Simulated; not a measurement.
## The AlP/InP superlattice along [001]: levels across the interface

How do the two sides of the AlP/InP superlattice along [001] line up? Spin–orbit coupling is left out of the bands unless a step names it.

Program: an electronic-structure code. Level of theory: DFT, LDA, plane-wave PAW, scalar-relativistic; PAW set soft_1. Results are calculated unless marked as measured.

### 1. The starting structure

The cell holds 16 atoms: 4 Al, 8 P and 4 In. Cell: a = 3.999 Å, b = 3.999 Å, c = 22.624 Å, α = 90.0°, β = 90.0°, γ = 90.0°. It derives from AlP and InP. How the cell was made: superlattice; lower half AlP; upper half InP; 8 atomic planes a side; in-plane lattice 5.656 Å as the cubic edge; in-plane lattice (Å): 5.656. The structure's axis is c.

Structure file:

```cif
data_structure
_symmetry_space_group_name_H-M 'P 1'
_symmetry_Int_Tables_number 1
_cell_length_a 3.9994
_cell_length_b 3.9994
_cell_length_c 22.6240
_cell_angle_alpha 90.000
_cell_angle_beta 90.000
_cell_angle_gamma 90.000
_cell_volume 361.87
loop_
_atom_site_label
_atom_site_type_symbol
_atom_site_fract_x
_atom_site_fract_y
_atom_site_fract_z
_atom_site_occupancy
Al1 Al 0.00000 0.00000 0.00000 1
P2 P 0.50000 0.00000 0.05774 1
Al3 Al 0.50000 0.50000 0.11549 1
P4 P 0.00000 0.50000 0.17323 1
Al5 Al 0.00000 0.00000 0.23097 1
P6 P 0.50000 0.00000 0.28871 1
Al7 Al 0.50000 0.50000 0.34646 1
P8 P 0.00000 0.50000 0.40420 1
In9 In 0.00000 0.00000 0.46194 1
P10 P 0.50000 0.00000 0.52920 1
In11 In 0.50000 0.50000 0.59646 1
P12 P 0.00000 0.50000 0.66371 1
In13 In 0.00000 0.00000 0.73097 1
P14 P 0.50000 0.00000 0.79823 1
In15 In 0.50000 0.50000 0.86549 1
P16 P 0.00000 0.50000 0.93274 1
```

### 2. Relaxation

Atoms near a foreign or missing neighbour move off the ideal sites, so they are relaxed first.

Input file input.yaml:

```yaml
crystal:
  lattice:
    - [3.9993959544, 0.0, 0.0]
    - [0.0, 3.9993959544, 0.0]
    - [0.0, 0.0, 22.624]
  atoms:
    - { symbol: Al, position: [0.0, 0.0, 0.0] }
    - { symbol: P, position: [0.5, 0.0, 0.0577428837] }
    - { symbol: Al, position: [0.5, 0.5, 0.1154857673] }
    - { symbol: P, position: [0.0, 0.5, 0.173228651] }
    - { symbol: Al, position: [0.0, 0.0, 0.2309715347] }
    - { symbol: P, position: [0.5, 0.0, 0.2887144183] }
    - { symbol: Al, position: [0.5, 0.5, 0.346457302] }
    - { symbol: P, position: [0.0, 0.5, 0.4042001856] }
    - { symbol: In, position: [0.0, 0.0, 0.4619430693] }
    - { symbol: P, position: [0.5, 0.0, 0.5292001856] }
    - { symbol: In, position: [0.5, 0.5, 0.596457302] }
    - { symbol: P, position: [0.0, 0.5, 0.6637144183] }
    - { symbol: In, position: [0.0, 0.0, 0.7309715347] }
    - { symbol: P, position: [0.5, 0.0, 0.798228651] }
    - { symbol: In, position: [0.5, 0.5, 0.8654857673] }
    - { symbol: P, position: [0.0, 0.5, 0.9327428837] }
kpoints:
  mp_grid: { grid: [6, 6, 1] }
scf:
  occupations: { method: fermi_dirac, width: 0.02 }
  n_extra_bands: 16
hamiltonian:
  xc: lda
  pseudopotentials: { kind: paw, paw: { folder: soft_1 }, xc_functional: pbe }
output:
  forces: true
relax:
  f_tol: 0.03
  max_steps: 40
  cell: { fix: [a, b, angles] }
```

Run with:

```
> dft run input.yaml --threads 4 --pin off --max-ram 11264MiB --backend cpu --events-out ev --progress --plain --runs-dir out
```

Numbers of over 12 decimals in the logs are rounded to 6 here.

What it wrote:

```text
scf.n_extra_bands = 16 over 52 filled bands (N_el = 104.0): the run solves 68 bands
Engine: dft, x86_64-unknown-linux-gnu
Pseudopotentials: kind: paw
Pseudopotential: Al, paw, valence charge 3, recommended cutoff 420 eV (normal), soft_1/Al.paw
Pseudopotential: P, paw, valence charge 5, recommended cutoff 420 eV (normal), soft_1/P.paw
Pseudopotential: In, paw, valence charge 13, recommended cutoff 420 eV (normal), soft_1/In.paw
Functional definition: SPW92
  exchange = slater_x
  correlation = pw_c
Crystal: 16 atoms, lattice volume = 361.875 Å³
Basis set: ecut = 420 eV, 7091 PW (Γ)
Bands: 68, of which v1, the nominal top of the filled ones, is band 52 counted from 1 (51 counted from 0)
Symmetry: 4 space group operations
Space group: Pmm2 (ITA 25), of the structure as read, at distance tolerance 7.1e-5 Å
k-points: 16 of 36
Non-local potential: Al, projectors of the file, l = 0: 2, l = 1: 2, l = 2: 1
Non-local potential: P, projectors of the file, l = 0: 2, l = 1: 2, l = 2: 1
Non-local potential: In, projectors of the file, l = 0: 2, l = 1: 2, l = 2: 2, l = 3: 1
PAW form: soft (Blöchl's): semilocal exchange-correlation on the pseudo side does not see the compensation charge
PAW frozen core: Al, regenerated for the run's functional, and the local potential with it (the file was generated under x = pbe(κ = 0.804, μ = 0.219515), c = pbe(β = 0.066725))
PAW frozen core: P, regenerated for the run's functional, and the local potential with it (the file was generated under x = pbe(κ = 0.804, μ = 0.219515), c = pbe(β = 0.066725))
PAW frozen core: In, regenerated for the run's functional, and the local potential with it (the file was generated under x = pbe(κ = 0.804, μ = 0.219515), c = pbe(β = 0.066725))
PAW one-centre angular grid: Al, 110 points (default); XC on 64 Gauss nodes
PAW one-centre angular grid: P, 110 points (default); XC on 64 Gauss nodes
PAW one-centre angular grid: In, 590 points (default); XC on 64 Gauss nodes
Initial density: superposition of atomic densities (chi_scale 0.1, normalization cell, long waves kept (reshape's long-wave potential 0.55 eV rms))
Initial wavefunctions: pseudopotential atomic-orbital guess
Functional: x = slater, c = lda
SCF iter   1: F=—  HF=-29696.526391 eV  |F-HF|=—  |Δ(HF+E_count)|=         —  Δρ=3.83e-2  dr2=8.59e0  ethr=3.10e-3  ⟨swp⟩=9.2  Hψ=5632  notcnv=0  defer=24
preconditioner: auto → Resta (q_TF=auto, 2.216 Å⁻¹)  ε∞=3.8  [insulator: Δε(μ)=1.492 eV  Ē_g=11.876 eV  σ=0.020 eV  W_gap=1.00  n_scr=58 (ndim 8)  ℏωp=19.9 eV  f_vac=0.000  D(μ)=0.00/eV (n_scr^D=0)  ε∞_Penn≈3.8]
SCF iter   2: F=—  HF=-29694.536351 eV  |F-HF|=—  |Δ(HF+E_count)|=    1.99e0  Δρ=2.09e-2  dr2=2.23e0  ethr=3.10e-3  ⟨swp⟩=2.4  Hψ=1769  notcnv=0  defer=135
SCF iter   3: F=—  HF=-29693.914716 eV  |F-HF|=—  |Δ(HF+E_count)|=   6.22e-1  Δρ=2.69e-3  dr2=3.37e-2  ethr=2.15e-3  ⟨swp⟩=3.2  Hψ=1685  notcnv=0  defer=135
SCF iter   4: F=—  HF=-29693.915377 eV  |F-HF|=—  |Δ(HF+E_count)|=   6.61e-4  Δρ=8.34e-4  dr2=3.15e-3  ethr=3.24e-5  ⟨swp⟩=3.6  Hψ=2312  notcnv=0  defer=131
SCF iter   5: F=—  HF=-29693.915359 eV  |F-HF|=—  |Δ(HF+E_count)|=   1.75e-5  Δρ=2.53e-4  dr2=2.47e-4  ethr=3.03e-6  ⟨swp⟩=2.0  Hψ=1790  notcnv=0  defer=131
SCF iter   6: F=—  HF=-29693.915433 eV  |F-HF|=—  |Δ(HF+E_count)|=   7.36e-5  Δρ=3.53e-5  dr2=6.86e-6  ethr=2.37e-7  ⟨swp⟩=2.1  Hψ=1740  notcnv=0  defer=131
SCF iter   7: F=—  HF=-29693.915538 eV  |F-HF|=—  |Δ(HF+E_count)|=   1.06e-4  Δρ=7.15e-6  dr2=7.28e-7  ethr=6.59e-9  ⟨swp⟩=2.6  Hψ=1787  notcnv=0  defer=131
SCF iter   8: F=-29693.915538 eV  HF=-29693.915538 eV  |F-HF|=2.14e-8  |Δ(HF+E_count)|=   6.15e-8  Δρ=2.36e-6  dr2=3.36e-8  ethr=9.62e-11  ⟨swp⟩=5.7  Hψ=3774  notcnv=0
SCF 1 converged in 8 iterations: F = -29693.915538 eV  dr2 = 3.36e-8
  greatest PAW one-centre occupation: 0.982 electrons in one spin orbital (limit 2), on the In atom at site 14 (counted from 0), in its partial waves of l = 2
relax step   1: F+E_penalty+E_count = -29693.91553828 eV  Δ(F+E_penalty+E_count) = +0.000e0 eV  max|allowed force component| = 1.610e0 eV/Å  Δτ_max = 0.0000 Å  P = -0.857 GPa  Ω = 361.875 Å³  fix = [a, b, alpha, beta, gamma]  reactions: a -1.155, b -0.317 GPa  (8 SCF iters, dr2 threshold 1.00e-7 eV, accepted)
Crystal: 16 atoms, lattice volume = 357.168 Å³
Basis set: ecut = 420 eV, 6987 PW (Γ)
Initial density: handed on by an earlier stage of this run
Initial wavefunctions: those handed on with the density
iter 1 solved again at ethr=3.12e-4 eV; its pass at ethr=3.10e-3 eV (dr2=3.25e-1 eV) is discarded
SCF iter   1: F=—  HF=-29694.341200 eV  |F-HF|=—  |Δ(HF+E_count)|=         —  Δρ=9.72e-3  dr2=3.39e-1  ethr=3.12e-4  ⟨swp⟩=4.1  Hψ=6456  notcnv=0  defer=3
preconditioner: auto → Resta (q_TF=auto, 2.221 Å⁻¹)  ε∞=3.9  [insulator: Δε(μ)=0.836 eV  Ē_g=11.753 eV  σ=0.020 eV  W_gap=1.00  n_scr=58 (ndim 8)  ℏωp=20.0 eV  f_vac=0.000  D(μ)=0.00/eV (n_scr^D=0)  ε∞_Penn≈3.9]
SCF iter   2: F=—  HF=-29694.282335 eV  |F-HF|=—  |Δ(HF+E_count)|=   5.89e-2  Δρ=5.12e-3  dr2=7.94e-2  ethr=3.12e-4  ⟨swp⟩=4.3  Hψ=1489  notcnv=0  defer=7
SCF iter   3: F=—  HF=-29694.265839 eV  |F-HF|=—  |Δ(HF+E_count)|=   1.65e-2  Δρ=6.98e-4  dr2=3.02e-3  ethr=7.63e-5  ⟨swp⟩=4.1  Hψ=1864  notcnv=0  defer=28
SCF iter   4: F=—  HF=-29694.265658 eV  |F-HF|=—  |Δ(HF+E_count)|=   1.81e-4  Δρ=1.41e-4  dr2=2.11e-4  ethr=2.91e-6  ⟨swp⟩=2.7  Hψ=1716  notcnv=0  defer=34
SCF iter   5: F=—  HF=-29694.265728 eV  |F-HF|=—  |Δ(HF+E_count)|=   6.99e-5  Δρ=4.84e-5  dr2=9.21e-6  ethr=2.03e-7  ⟨swp⟩=2.1  Hψ=1825  notcnv=0  defer=34
SCF iter   6: F=-29694.265728 eV  HF=-29694.265729 eV  |F-HF|=6.08e-7  |Δ(HF+E_count)|=   4.57e-7  Δρ=1.42e-5  dr2=9.30e-7  ethr=1.54e-9  ⟨swp⟩=6.3  Hψ=4265  notcnv=0
SCF 2 converged in 6 iterations: F = -29694.265728 eV  dr2 = 9.30e-7
  greatest PAW one-centre occupation: 0.982 electrons in one spin orbital (limit 2), on the In atom at site 8 (counted from 0), in its partial waves of l = 2
relax step   2: F+E_penalty+E_count = -29694.26572790 eV  Δ(F+E_penalty+E_count) = -3.502e-1 eV  max|allowed force component| = 3.371e-1 eV/Å  Δτ_max = 0.1653 Å  P = -0.154 GPa  Ω = 357.168 Å³  energy of the carried Pulay correction = +4.705e-4 eV  fix = [a, b, alpha, beta, gamma]  reactions: a -0.440, b -0.263 GPa  (6 SCF iters, dr2 threshold 1.60e-6 eV, accepted)
Crystal: 16 atoms, lattice volume = 357.765 Å³
iter 1 solved again at ethr=8.99e-6 eV; its pass at ethr=3.10e-3 eV (dr2=9.35e-3 eV) is discarded
SCF iter   1: F=—  HF=-29694.281605 eV  |F-HF|=—  |Δ(HF+E_count)|=         —  Δρ=1.82e-3  dr2=1.06e-2  ethr=8.99e-6  ⟨swp⟩=5.7  Hψ=5359  notcnv=0  defer=4
[...]
greatest PAW one-centre occupation: 0.982 electrons in one spin orbital (limit 2), on the In atom at site 12 (counted from 0), in its partial waves of l = 2
relax step   3: F+E_penalty+E_count = -29694.27933706 eV  Δ(F+E_penalty+E_count) = -1.361e-2 eV  max|allowed force component| = 3.306e-2 eV/Å  Δτ_max = 0.0464 Å  P = -0.297 GPa  Ω = 357.765 Å³  energy of the carried Pulay correction = +4.105e-4 eV  fix = [a, b, alpha, beta, gamma]  reactions: a -0.481, b -0.459 GPa  (6 SCF iters, dr2 threshold 1.60e-6 eV, accepted)
[...]
relax step   4: F+E_penalty+E_count = -29694.27945045 eV  Δ(F+E_penalty+E_count) = -1.134e-4 eV  max|allowed force component| = 1.683e-3 eV/Å  Δτ_max = 0.0027 Å  P = -0.330 GPa  Ω = 357.916 Å³  energy of the carried Pulay correction = +3.954e-4 eV  fix = [a, b, alpha, beta, gamma]  reactions: a -0.497, b -0.496 GPa  (6 SCF iters, dr2 threshold 6.83e-8 eV, accepted)
Initial wavefunctions: pseudopotential atomic-orbital guess (no wavefunctions were taken with the density)
iter 1 solved again at ethr=1.17e-6 eV; its pass at ethr=3.10e-3 eV (dr2=1.22e-3 eV) is discarded
SCF iter   1: F=—  HF=-29694.278955 eV  |F-HF|=—  |Δ(HF+E_count)|=         —  Δρ=1.01e-5  dr2=5.72e-8  ethr=1.17e-6  ⟨swp⟩=4.7  Hψ=9120  notcnv=0
eigensolver tolerance schedule: the retry pair's looser diagonalisation over-reported the residual by 21319.08 of it (diagonalisation noise at an unbounded share of the residual, at the tolerance the schedule requests for it); recorded, not acted on — ethr = c·dr2/N_el stays at c = 1.0e-1
preconditioner: auto → Resta (q_TF=auto, 2.220 Å⁻¹)  ε∞=3.9  [insulator: Δε(μ)=0.966 eV  Ē_g=11.777 eV  σ=0.020 eV  W_gap=1.00  n_scr=58 (ndim 8)  ℏωp=20.0 eV  f_vac=0.000  D(μ)=0.00/eV (n_scr^D=0)  ε∞_Penn≈3.9]
SCF iter   2: F=—  HF=-29694.279067 eV  |F-HF|=—  |Δ(HF+E_count)|=   1.12e-4  Δρ=4.97e-6  dr2=1.55e-8  ethr=5.50e-11  ⟨swp⟩=4.3  Hψ=2976  notcnv=0
SCF iter   3: F=—  HF=-29694.279067 eV  |F-HF|=—  |Δ(HF+E_count)|=   1.37e-8  Δρ=1.36e-6  dr2=1.23e-9  ethr=1.49e-11  ⟨swp⟩=2.1  Hψ=1358  notcnv=0
iter 4 did not close the SCF: its close was put off for the readings that it lacked (scf_convergence_deferred on its scf_iter line)
SCF iter   4: F=-29694.279067 eV  HF=-29694.279067 eV  |F-HF|=2.55e-11  |Δ(HF+E_count)|=  8.80e-10  Δρ=1.03e-7  dr2=2.24e-11  ethr=1.18e-12  ⟨swp⟩=2.5  Hψ=1766  notcnv=0
iter 5 did not close the SCF: its close was put off for the readings that it lacked (scf_convergence_deferred on its scf_iter line)
SCF iter   5: F=-29694.279067 eV  HF=-29694.279067 eV  |F-HF|=1.09e-11  |Δ(HF+E_count)|=  2.18e-11  Δρ=2.94e-8  dr2=3.01e-12  ethr=1.00e-12  ⟨swp⟩=1.1  Hψ=1090  notcnv=0
iter 6 did not close the SCF: its close was put off for the readings that it lacked (scf_convergence_deferred on its scf_iter line)
SCF iter   6: F=-29694.279067 eV  HF=-29694.279067 eV  |F-HF|=7.28e-12  |Δ(HF+E_count)|=    0.00e0  Δρ=3.84e-9  dr2=8.03e-14  ethr=1.00e-12  ⟨swp⟩=1.1  Hψ=1098  notcnv=0
iter 7 did not close the SCF: its close was put off for the readings that it lacked (scf_convergence_deferred on its scf_iter line)
SCF iter   7: F=-29694.279067 eV  HF=-29694.279067 eV  |F-HF|=7.28e-12  |Δ(HF+E_count)|=  7.28e-12  Δρ=1.42e-9  dr2=1.03e-14  ethr=1.00e-12  ⟨swp⟩=1.2  Hψ=1105  notcnv=0
SCF iter   8: F=-29694.279067 eV  HF=-29694.279067 eV  |F-HF|=0.00e0  |Δ(HF+E_count)|=  7.28e-12  Δρ=6.13e-10  dr2=1.47e-15  ethr=1.00e-12  ⟨swp⟩=2.1  Hψ=2653  notcnv=0
SCF 5 converged in 8 iterations: F = -29694.279067 eV  dr2 = 1.47e-15
relax step   5: F+E_penalty+E_count = -29694.27906680 eV  Δ(F+E_penalty+E_count) = +3.836e-4 eV  max|allowed force component| = 1.677e-3 eV/Å  Δτ_max = 0.0000 Å  P = -0.331 GPa  Ω = 357.916 Å³  fix = [a, b, alpha, beta, gamma]  reactions: a -0.497, b -0.496 GPa  stress off target by 6.24e-4 GPa on what of the cell is left free  SCF on the basis re-selected at this cell (its energy is not comparable with the rows above)  (8 SCF iters)
basis re-selected at this cell: Δ(F+E_penalty+E_count) = +3.836e-4 eV, ΔP = -0.001 GPa vs the last step (what re-selecting the basis moved, of the pressure what is left beyond the Pulay correction that the steps carried, after the strain that the cell walked since its last selection, with what the two solves' SCF thresholds leave and, on support functions, any second-order correction that the steps lacked; it is no measure of the basis error at this ecutwfc). The dense FFT grid was sized anew with the basis: this SCF ran on 27×27×150 points, the steps before it on 27×27×160, so part of this shift can come from that change (see relax.cell in the input reference). [rest of the remark cut]
SCF converged after 8 iterations
Free energy (F): -29694.279067 eV
Harris-Foulkes:  -29694.279067 eV  (|F-HF|=0.00e0)
Internal energy: -29694.279067 eV  (E = F + TS)
E sigma→0 (E₀):  -29694.279067 eV
Fermi energy:    6.778213 eV
--- Per-component energies (eV) ---
  E_band       = -215.749297
  E_kinetic    = 1526.477904
  E_local      = -11425.473443  (includes V_loc(G=0)·N_el)
  E_nonlocal   = 1633.353976
  E_hartree    = 5111.177537
  E_xc         = -1296.375733
  E_vxc        = -971.977954  (∫ρ·V_xc dr)
  E_paw        = -22295.365772  (= ΣΔE_a)
  E_vpaw       = -1200.485164  (= ΣTr[D̂ρ^β])
  E_aug_tail   = 0.000311  (compensation charges beyond the density's cutoff)
  E_ewald      = -2950.373665
  E_core_change = 2.299818  (= ΣΔE_core)
  E_smearing   = -0.000000  (= −TS)
  E_closure    = 0.000000  (closes the sum)
  Σ components = -29694.279067   (vs F -29694.279067, Δ=0.00e0)
--- Forces (eV/Å), atoms counted from 1 ---
  atom   1  Al     0.00000000     0.00000000    -0.00021900
  atom   2  P      0.00000000     0.00000000    -0.00032472
  atom   3  Al     0.00000000     0.00000000     0.00086946
  atom   4  P      0.00000000     0.00000000    -0.00028128
  atom   5  Al     0.00000000     0.00000000    -0.00010862
  atom   6  P      0.00000000     0.00000000     0.00058105
  atom   7  Al     0.00000000     0.00000000     0.00005796
  atom   8  P      0.00000000     0.00000000     0.00023763
  atom   9  In     0.00000000     0.00000000    -0.00059198
  atom  10  P      0.00000000     0.00000000     0.00114799
  atom  11  In     0.00000000     0.00000000    -0.00081419
  atom  12  P      0.00000000     0.00000000    -0.00009761
  atom  13  In     0.00000000     0.00000000     0.00090327
  atom  14  P      0.00000000     0.00000000    -0.00167674
  atom  15  In     0.00000000     0.00000000     0.00091300
  atom  16  P      0.00000000     0.00000000    -0.00059968
  max |Σ_I F_I| component: 3.48e-6 eV/Å
--- Stress (GPa, compression-positive) ---
       -0.497276       0.000000       0.000000
        0.000000      -0.496443       0.000000
        0.000000       0.000000       0.000624
  P = ⅓ Tr σ = -0.3310 GPa (-3.310 kbar)
--- Relaxed structure (4 steps of the walk, 4 accepted, 1 SCFs on fresh bases) ---
  F+E_penalty+E_count = -29694.27906680 eV   max|allowed force component| = 1.677e-3 eV/Å   (the final SCF, on the basis selected at the relaxed cell)
  cell:  # Å, volume = 357.9159 Å³
    - [3.9993959544, 0.0, 0.0]
    - [0.0, 3.9993959544, 0.0]
    - [0.0, 0.0, 22.376500]
  atoms:
    - { symbol: Al, position: [0.0, 0.0, -0.00535332] }
    - { symbol: P, position: [0.5, 0.0, 0.052569] }
    - { symbol: Al, position: [0.5, 0.5, 0.110519] }
    - { symbol: P, position: [0.0, 0.5, 0.168468] }
    - { symbol: Al, position: [0.0, 0.0, 0.226415] }
    - { symbol: P, position: [0.5, 0.0, 0.284368] }
    - { symbol: Al, position: [0.5, 0.5, 0.342294] }
    - { symbol: P, position: [0.0, 0.5, 0.399252] }
    - { symbol: In, position: [0.0, 0.0, 0.467069] }
    - { symbol: P, position: [0.5, 0.0, 0.534172] }
    - { symbol: In, position: [0.5, 0.5, 0.601321] }
    - { symbol: P, position: [0.0, 0.5, 0.668475] }
    - { symbol: In, position: [0.0, 0.0, 0.735628] }
    - { symbol: P, position: [0.5, 0.0, 0.802777] }
    - { symbol: In, position: [0.5, 0.5, 0.869877] }
    - { symbol: P, position: [0.0, 0.5, 0.937693] }
```

It took 29 s on 4 threads of AMD EPYC 7R13 (Zen 3), shared host; peak memory 1 GiB; 1.9 min of CPU time.

The steps of the relaxation:

| step | energy less that of the first step (eV) | largest force component (eV/Å) | pressure (GPa) | volume (Å³) |
| --- | --- | --- | --- | --- |
| 1 | 0.0000 | 1.6097 | -0.86 | 361.87 |
| 2 | -0.3502 | 0.3371 | -0.15 | 357.17 |
| 3 | -0.3638 | 0.0331 | -0.30 | 357.77 |
| 4 | -0.3639 | 0.0017 | -0.33 | 357.92 |
| 5* | -0.3635 | 0.0017 | -0.33 | 357.92 |

Relaxation steps marked * repeat the geometry before them on a plane-wave basis chosen anew for their cell, so energy and pressure can jump there.

The run keeps the 4 symmetry operations that it works with, so distortions that break them were not tested.

| cell as run | before | after | change |
| --- | --- | --- | --- |
| a (Å) | 3.999 | 3.999 | +0.0 % |
| b (Å) | 3.999 | 3.999 | +0.0 % |
| c (Å) | 22.624 | 22.376 | -1.1 % |
| volume (Å³/atom) | 22.62 | 22.37 | -1.1 % |

The atoms that moved most (Å, as changes of fractional coordinates times the final cell):

| atom | dx | dy | dz | length |
| --- | --- | --- | --- | --- |
| Al1 | 0.000 | 0.000 | -0.120 | 0.120 |
| P2 | 0.000 | 0.000 | -0.116 | 0.116 |
| In9 | 0.000 | 0.000 | 0.115 | 0.115 |
| P10 | 0.000 | 0.000 | 0.111 | 0.111 |
| Al3 | 0.000 | 0.000 | -0.111 | 0.111 |
| P16 | 0.000 | 0.000 | 0.111 | 0.111 |
| P8 | 0.000 | 0.000 | -0.111 | 0.111 |
| In11 | 0.000 | 0.000 | 0.109 | 0.109 |

This step gave:

| Property | Result |
| --- | --- |
| free energy | -29694.2791 eV |
| Fermi energy | 6.778 eV |
| gap by band count | 0.9658 eV |
| symmetry operations | 4 |
| pressure | -0.3310 GPa |

The relaxation ends with a largest force component of 0.0017 eV/Å.

[end of part 1 of 4]

[Logs are printed without paths, hosts, clocks, repeated set-up lines and the standing remarks that a program may print on its own settings, such as how far it seeks lower states.]

[Hosts, paths, dates, database ids (printed as entryN), source tags and the programs' standing remarks are cut or masked in the printed files.]

[Maps of the electrostatic potential energy from the program leave out the sawtooth potential of an applied field or a dipole correction, so their vacuum need not be flat; work functions include it.]
